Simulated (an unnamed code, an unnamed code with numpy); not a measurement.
# Carriers in MgO (Periclase)

Aim: where do the bands of MgO (Periclase) have their extrema, how heavy are electrons and holes, and what Seebeck coefficient follows?

Program: the unnamed code. Level of theory: DFT PBEsol, scalar-relativistic, plane waves, norm-conserving pseudopotentials. Results are calculated unless marked as measured.

Experimental background.

“Electronic structure of alkaline earth and post-transition metal oxides” (2009, arxiv:0908.1581) quotes from earlier work for MgO, rocksalt (bulk crystal): band gap (literature experimental gap) 7.83 eV [Literature value based on experiment; other listed experimental values range from 7.7 to …].

Report form: the programs' logs are mostly left out.

The database entry behind the starting cell differs from later determinations by our own check (about 0.1 % long), so it need not match the best structure at ambient conditions.

## 1. The starting structure

Symmetry: Fm-3m, No. 225, cubic system. Conventional cell: a = 4.217 Å, b = 4.217 Å, c = 4.217 Å, α = 90.00°, β = 90.00°, γ = 90.00°. Nearest to Mg lie 6 O at 2.11 Å. Nearest to O lie 6 Mg at 2.11 Å. Farther neighbours and most contacts between anions are not listed.

## 2. A first look on a coarse mesh

A coarse mesh with broad smearing shows cheaply whether there is a gap and how far the cell is from rest. The later settings follow from it.

Contents of input.yaml:

```yaml
crystal:
  lattice:
    - [0.0, 2.1085, 2.1085]
    - [2.1085, 0.0, 2.1085]
    - [2.1085, 2.1085, 0.0]
  atoms:
    - { symbol: Mg, position: [0.0, 0.0, 0.0] }
    - { symbol: O, position: [0.5, 0.5, 0.5] }
kpoints:
  mp_grid: { grid: [8, 8, 8] }
hamiltonian:
  xc: pbesol
  pseudopotentials: { kind: nc }
scf:
  occupations: { method: gaussian, width: 0.05 }
output:
  forces: true
  stress: true
  eigenvalues: true
```

The run is started by

```sh
dft run input.yaml --threads 4 --pin off --max-ram 9216MiB --backend cpu --events-out ev --progress --plain --runs-dir out
```

Wall time 1.2 s (4 threads of Arm Neoverse V1, shared host); peak memory 0.28 GiB.

Numbers from this step:

| Item | Value |
| --- | --- |
| free energy | -2065.6768 eV |
| pressure | -0.3641 GPa |
| energy per atom | -1032.8384 eV |
| volume per atom | 9.374 Å³ |
| VBM k | 0, 0, 0 |
| CBM k | 0, 0, 0 |
| gap on the ground-state mesh | 4.631 eV |
| direct gap on the ground-state mesh | 4.631 eV |

The cell starts near rest (-0.4 GPa), and the mesh shows a gap of 4.63 eV.

## 3. The cell as tabulated

The cell keeps its given size, so that the results do not carry the functional's error in volume. Symmetry or small forces leave the ions in place.

input.yaml, the sections that differ from step 2:

```yaml
kpoints:
  mp_grid: { grid: [10, 10, 10] }
scf:
  occupations: { method: gaussian, width: 0.02 }
output:
  forces: true
  stress: true
  eigenvalues: true
  populations: true
  write_density: true
  write_potential: true
  elf: true
  volumetric_format: npy
# crystal, hamiltonian: as in step 2
```

Wall time 1.2 s (4 threads); peak memory 0.31 GiB; 4.1 s of CPU time.

This step gave:

| Property | Result |
| --- | --- |
| free energy | -2065.6769 eV |
| pressure | -0.3632 GPa |

ELF in the ac plane of the conventional cell at fractional y = 0.000, with atoms of Mg and O within 0.2 Å of it. It is the smooth field of the valence electrons, not physical close to the nuclei.

Ten even steps from '0' (0.06) to '9' (0.82), each cell a mean:
```
99228975995059
63016999984015
00003688751000
55310122210145
99730023101589
89950399712799
28950695932895
59950599922897
99840156301699
87510000000368
22101455531012
31015899973002
97127998995039
59328952895069
```
Columns run along a (4.2 Å), rows up along c (4.2 Å), edges of the conventional cell, whose origin can differ from the input's. Atoms in or near the plane, at fractional coordinates: Mg at (0.00, 0.00), Mg at (0.50, 0.50), O at (0.50, 0.00), O at (0.00, 0.50).

Valence density in the ac plane of the conventional cell at fractional y = 0.000, with atoms of Mg and O within 0.2 Å of it. It is the smooth field of the valence electrons, not physical close to the nuclei.

Ten steps, logarithmic in the rise over the least value, from '0' (0 e/Å³) to '9' (21 e/Å³), each cell a mean:
```
97312577641159
64001355421025
10000123210001
21000011000011
43200033200124
65310478620246
66421699831357
76411599731257
54210256400135
32100011000012
10000112100001
32001244320003
86202466531047
98313576642169
```
Columns run along a (4.2 Å), rows up along c (4.2 Å), edges of the conventional cell, whose origin can differ from the input's. Atoms in or near the plane, at fractional coordinates: Mg at (0.00, 0.00), Mg at (0.50, 0.50), O at (0.50, 0.00), O at (0.00, 0.50).

Electrostatic potential energy in the ac plane of the conventional cell at fractional y = 0.000, with atoms of Mg and O within 0.2 Å of it. With pseudopotentials it is smooth inside the atoms' cores, unlike the true potential.

Ten even steps from '0' (-78 eV) to '9' (11 eV), each cell a mean:
```
04799831599862
57899987899986
89999999999998
99999999999999
89999877899999
47999742589985
04898500279971
15998620479983
78999865789998
99999988999999
99999999999999
78999998999987
25899854799974
02799710489850
```
Columns run along a (4.2 Å; values clipped at the 3rd and 97th percentile), rows up along c (4.2 Å), edges of the conventional cell, whose origin can differ from the input's. Atoms in or near the plane, at fractional coordinates: Mg at (0.00, 0.00), Mg at (0.50, 0.50), O at (0.50, 0.00), O at (0.00, 0.50).

## 4. Bands over the whole zone

Transport needs the bands over the whole zone. They are solved at fixed density on 20×20×20 points, with empty bands.

input.yaml, the sections that differ from step 3:

```yaml
kpoints:
  mp_grid: { grid: [10, 10, 10] }
  band_path:
    path:
      - [[0.0, 0.0, 0.0], [0.5, 0.0, 0.5], [0.625, 0.25, 0.625]]
      - [[0.375, 0.375, 0.75], [0.0, 0.0, 0.0], [0.5, 0.5, 0.5], [0.5, 0.25, 0.75], [0.5, 0.0, 0.5]]
    npoints: 8
scf:
  occupations: { method: gaussian, width: 0.01 }
  n_extra_bands: 8
output:
  eigenvalues: true
  boltztrap: { nscf_kmesh: [20, 20, 20] }
checkpoint:
  read: start.run
  write: ck
  compress: false
  write_wavefunctions: false
  write_every: 100000
# crystal, hamiltonian: as in step 3
```

The job ended after 3.4 s (4 threads; peak memory 0.38 GiB).

This step gave:

```yaml
free_energy: -2065.6770 eV
energy_per_atom: -1032.8385 eV
```

The electronic bands at the labelled points (eV, zero at the Fermi level of the run; v1 is the highest filled band, c1 the lowest empty one):

```csv
point,v3,v2,v1,c1
Γ,-2.31,-2.31,-2.31,2.31
halfway,-4.96,-3.05,-3.05,5.65
X,-6.40,-3.66,-3.66,6.71
halfway,-6.25,-4.12,-3.61,7.09
U,-5.81,-5.03,-3.46,7.65
jump to K,-5.81,-5.03,-3.46,7.65
halfway,-5.26,-3.50,-2.70,5.74
Γ,-2.31,-2.31,-2.31,2.31
halfway,-4.99,-2.65,-2.65,4.66
L,-6.96,-2.96,-2.96,5.43
halfway,-6.33,-4.25,-3.30,7.21
W,-5.28,-5.28,-4.09,9.19
halfway,-6.10,-4.22,-3.88,7.58
X,-6.40,-3.66,-3.66,6.71
```

On this path the gap is direct, 4.63 eV, with the valence top at Γ and the conduction bottom at Γ.

## 5. Curvature at the band edges

The curvature is taken from levels at small steps around each extremum, in 13 directions and at two step lengths.

input.yaml, the sections that differ from step 4:

```yaml
kpoints:
  mp_grid: { grid: [10, 10, 10] }
output:
  eigenvalues: true
  eigenstates:
    kpoints:
      - [0.0, 0.0, 0.0]
      - [0.0, 0.002684626, 0.002684626]
      - [0.002684626, 0.0, 0.002684626]
      - [0.002684626, 0.002684626, 0.0]
      - [0.001898317, 0.001898317, 0.003796634]
      - [-0.001898317, 0.001898317, 0.0]
      - [0.001898317, 0.003796634, 0.001898317]
      - [-0.001898317, 0.0, 0.001898317]
      [... 98 more points cut here ...]
# crystal, hamiltonian, scf, checkpoint: as in step 4
```

Elapsed: 1.8 s, on 4 threads; peak memory 0.3 GiB.

This step gave:

```yaml
gap: 4.631 eV
least_direct_gap_at_the_extrema: 4.631 eV
```

Principal masses from central differences at 0.008 and 0.03 1/Å; none where several bands meet, where no mass tensor could be fitted or where the gap at the point is too small for a parabola. Band extrema:

```csv
band,point,k1,k2,k3,valleys in the zone,degeneracy,E - E_VBM (eV),direct gap there (eV),m1 (m_e),m2 (m_e),m3 (m_e),DOS mass of one valley (m_e),conductivity mass (m_e),non-parabolicity (1/eV)
conduction,Γ,0,0,0,1,1,4.631,4.631,0.343,0.343,0.343,0.343,0.343,-
valence,Γ,0,0,0,1,3,0,4.631,-,-,-,-,-,-
```

Cartesian directions of the cell. Directional masses, by row:

```csv
band,point,branch from the edge,offset from the edge (eV),m along 100 (m_e),m along 010 (m_e),m along 001 (m_e),m along 110 (m_e),m along 101 (m_e),m along 011 (m_e),m along 111 (m_e)
conduction,Γ,1,0,0.343,0.343,0.343,0.343,0.343,0.343,0.343
valence,Γ,1,0,2.1,2.1,2.1,5.83,5.83,5.83,3.66
valence,Γ,2,0,2.1,2.1,2.1,2.09,2.09,2.09,3.66
valence,Γ,3,0,0.385,0.385,0.385,0.345,0.345,0.345,0.333
```

Band alignment, in eV, zero at the valence-band maximum:

```csv
,energy (eV)
conduction Γ,4.63
valence Γ,0.00
valence Γ,0.00
valence Γ,0.00
```

The refined gap is 4.631 eV, within a few meV of the value on the ground-state mesh. The valence top is threefold here, which spin–orbit coupling would split.

## 6. Transport from the interpolated bands

Boltzmann transport with one relaxation time: doping only moves the chemical potential, and τ drops out of the Seebeck and Hall coefficients.

This step: DFT PBEsol, scalar-relativistic, plane waves, norm-conserving pseudopotentials (unnamed code with numpy post-processing).

Numbers from this step:

```yaml
hole_density_of_states_mass_at_300_k: 5.19 m_e, all valleys
electron_density_of_states_mass_at_300_k: 0.351 m_e, all valleys; rough where light
gap_used: 4.631 eV
```

Rigid bands, constant relaxation time; rows that the mesh does not resolve are left out; x, y and z agree. Transport, by row, the first 40 of 46 rows:

```csv
T (K),"doping (cm^-3, + holes)",mu - E_VBM (eV),S x (uV/K),sigma/tau x (1/(Ω m s)),kappa_e/tau x (W/(m K s)),S² sigma/tau x (W/(m K² s)),"R_H, B along z (cm³/C)",Lorenz number (1e-8 V²/K²),conductivity mass (m_e),minority/majority carriers,mean S with tau ~ 1/DOS (uV/K)
300,-1.00e21,5.499,-11.9,5.62e19,4.13e14,7.91e9,-0.00624,2.45,0.502,1.20e-93,-4.1
300,-3.00e20,5.059,-25,2.02e19,1.46e14,1.26e10,-0.0208,2.42,0.419,1.00e-85,-6.5
300,-1.00e20,4.845,-48.7,7.40e18,5.18e13,1.76e10,-0.0624,2.33,0.381,1.20e-81,-31.4
300,-3.00e19,4.723,-100.3,2.33e18,1.50e13,2.35e10,-0.208,2.14,0.363,4.40e-79,-71.8
300,-3.00e18,4.621,-267,2.39e17,1.34e12,1.70e10,-2.07,1.87,0.354,2.30e-76,-221.7
300,-1.00e18,4.59,-358.9,7.96e16,4.41e11,1.03e10,-6.23,1.84,0.354,2.30e-75,-310.9
300,-1.00e17,4.529,-556.1,7.96e15,4.38e10,2.46e9,-62.3,1.83,0.354,2.50e-73,-506.6
300,1.00e17,0.2067,910.4,1.23e15,6.85e9,1.02e9,81.7,1.85,2.28,2.50e-73,862.5
300,1.00e18,0.1472,712,1.23e16,6.85e10,6.25e9,8.17,1.85,2.28,2.50e-75,664.1
300,3.00e18,0.1187,617.4,3.70e16,2.05e11,1.41e10,2.72,1.85,2.28,2.80e-76,569.6
300,1.00e19,0.0874,513.8,1.23e17,6.85e11,3.26e10,0.816,1.85,2.28,2.50e-77,466.2
300,3.00e19,0.0584,419.6,3.70e17,2.06e12,6.52e10,0.272,1.86,2.28,2.70e-78,372.5
300,1.00e20,0.0252,317.4,1.24e18,6.94e12,1.25e11,0.081,1.87,2.28,2.20e-79,272
300,3.00e20,-0.0089,227,3.72e18,2.13e13,1.92e11,0.0267,1.91,2.27,2.00e-80,185.4
300,1.00e21,-0.0592,137,1.24e19,7.61e13,2.33e11,0.00782,2.04,2.27,8.50e-82,102.5
600,-1.00e21,5.495,-24.3,5.61e19,8.12e14,3.32e10,-0.00624,2.41,0.502,6.10e-47,-8
600,-3.00e20,5.053,-49.3,2.00e19,2.81e14,4.88e10,-0.0208,2.33,0.422,1.00e-42,-21.1
600,-1.00e20,4.834,-93.5,7.29e18,9.45e13,6.37e10,-0.0625,2.16,0.387,2.20e-40,-62.4
600,-3.00e19,4.701,-169.2,2.28e18,2.70e13,6.52e10,-0.208,1.97,0.371,9.60e-39,-130.2
600,-1.00e19,4.621,-254,7.69e17,8.69e12,4.97e10,-0.625,1.88,0.366,1.30e-37,-210.4
600,-3.00e18,4.551,-354.2,2.32e17,2.57e12,2.91e10,-2.08,1.85,0.365,1.70e-36,-308.3
600,-1.00e18,4.492,-447.8,7.74e16,8.52e11,1.55e10,-6.24,1.83,0.364,1.60e-35,-401.1
600,-1.00e17,4.372,-645.8,7.74e15,8.50e10,3.23e9,-62.4,1.83,0.364,1.70e-33,-598.7
600,1.00e17,0.4693,1001,1.22e15,1.38e10,1.23e9,77,1.88,2.3,1.70e-33,951.5
600,1.00e18,0.3502,802.2,1.22e16,1.38e11,7.88e9,7.7,1.88,2.3,1.70e-35,753.1
600,3.00e18,0.2934,707.6,3.67e16,4.13e11,1.84e10,2.57,1.88,2.3,1.90e-36,658.4
600,1.00e19,0.231,603.9,1.22e17,1.38e12,4.46e10,0.77,1.88,2.3,1.70e-37,554.8
600,3.00e19,0.1738,509.4,3.67e17,4.14e12,9.53e10,0.256,1.88,2.3,1.80e-38,460.4
600,1.00e20,0.1101,406.2,1.22e18,1.38e13,2.02e11,0.0768,1.89,2.3,1.60e-39,357.6
600,3.00e20,0.0494,313.3,3.67e18,4.19e13,3.60e11,0.0255,1.9,2.3,1.70e-40,265.6
600,1.00e21,-0.0265,215.5,1.22e19,1.44e14,5.66e11,0.00754,1.97,2.31,1.10e-41,170.2
900,-3.00e20,5.044,-72.8,1.98e19,3.99e14,1.05e11,-0.0209,2.24,0.427,3.20e-28,-36.4
900,-1.00e20,4.816,-130.6,7.14e18,1.32e14,1.22e11,-0.0626,2.05,0.395,1.80e-26,-90
900,-3.00e19,4.663,-216.6,2.22e18,3.82e13,1.04e11,-0.209,1.91,0.381,4.30e-25,-171.8
900,-1.00e19,4.559,-305.5,7.47e17,1.25e13,6.98e10,-0.626,1.86,0.377,4.90e-24,-258.5
900,-3.00e18,4.46,-407.2,2.25e17,3.72e12,3.73e10,-2.09,1.84,0.376,5.90e-23,-359.1
900,-1.00e18,4.372,-501.3,7.51e16,1.24e12,1.89e10,-6.26,1.83,0.375,5.40e-22,-452.9
900,-1.00e17,4.193,-699.4,7.52e15,1.24e11,3.68e9,-62.6,1.83,0.375,5.50e-20,-650.9
900,1.00e17,0.7538,1056,1.20e15,2.05e10,1.34e9,73.7,1.9,2.35,5.50e-20,1002
900,1.00e18,0.5752,857.9,1.20e16,2.05e11,8.83e9,7.37,1.9,2.35,5.50e-22,804.1
```

Mean of the diagonal. Seebeck coefficient against p-type doping:

```csv
p-type doping (cm^-3),300 K (μV/K),600 K (μV/K),900 K (μV/K)
1.0e17,910,1001,1056
1.0e18,712,802,858
3.0e18,617,708,763
1.0e19,514,604,660
3.0e19,420,509,565
1.0e20,317,406,462
3.0e20,227,313,368
1.0e21,137,216,268
```

The density of states by energy, zero at the valence-band maximum; read off at these points:

```csv
energy (eV),density of states (states/eV/cell)
-1.500,1.60
-1.250,2.51
-1.000,2.65
-0.750,2.84
-0.700,2.96
-0.500,1.67
-0.250,0.898
0.000,0.0985
0.250,0
0.500,0
0.750,0
1.000,0
1.250,0
1.500,0
1.750,0
2.000,0
2.250,0
2.500,0
2.750,0
3.000,0
3.250,0
3.500,0
3.750,0
4.000,0
4.250,0
4.500,0
4.750,0.00925
5.000,0.0195
5.250,0.0298
5.500,0.037
5.750,0.0487
6.000,0.0665
```

Settings: bands on 20×20×20 points, 1607 star functions (5 a point), sums on 120×120×120; no shift of the gap.

The thermal density-of-states mass of electrons, 0.35 mₑ, agrees with 0.34 mₑ from the curvature and the valley count.

## 7. Outcome

| Property | Result |
| --- | --- |
| gap | 4.631 eV, direct |
| valence-band maximum | Γ |
| conduction-band minimum | Γ |
| electron masses (mₑ) | 0.343, 0.343, 0.343 |
| hole masses along [100], from the top branch down (mₑ) | 2.1, 2.1, 0.385 |
| hole masses along [111], from the top branch down (mₑ) | 3.66, 3.66, 0.333 |
| Seebeck coefficient at 300 K, p-type 1e19 cm⁻³ (x, y, z) | 514, 514, 514 µV/K |

What this shows: MgO (Periclase) has a direct gap of 4.63 eV at this level, from Γ to Γ, with conductivity masses of 0.34 mₑ (from the curvature) for electrons and 2.3 mₑ (thermal average) for holes. The conduction valley is nearly isotropic. The valence top is 3-fold degenerate, so holes have several branches whose masses depend on direction. At 1e20 cm⁻³ and 300 K the power factor over τ is larger for holes, by a factor of 7.1; equal relaxation times are assumed, which favours heavy bands. Between 1e17 and 1e18 cm⁻³ the Seebeck coefficient of holes falls by 198 µV/K, the (k/e) ln 10 = 198 µV/K a decade of a non-degenerate gas. Semilocal functionals usually give gaps that are too small, and light masses that are too light along with them. Without spin–orbit coupling the valence top is threefold; the coupling would split off one band and change the heavy-hole masses.

Comparison with the measured values:

| quantity | measured | PBEsol norm-conserving |
| --- | --- | --- |
| band gap (least gap) (eV) | 7.83 | 4.63 (-3.20 eV) |

Measured values from arxiv:0908.1581 (2009).

How well it matches: The band gap is off by -3.20 eV: a clear miss. Local and semilocal functionals usually give gaps below the measured ones. Zero-point and thermal motion shift the measured gap.

[Launcher and loader lines and one remark on files are left out of these logs.]

[Logs are printed without paths, hosts, clocks, repeated set-up lines and the standing remarks that a program may print on its own settings, such as how far it seeks lower states.]

[Hosts, paths, dates, database ids (printed as entryN), source tags and the programs' standing remarks are cut or masked in the printed files.]
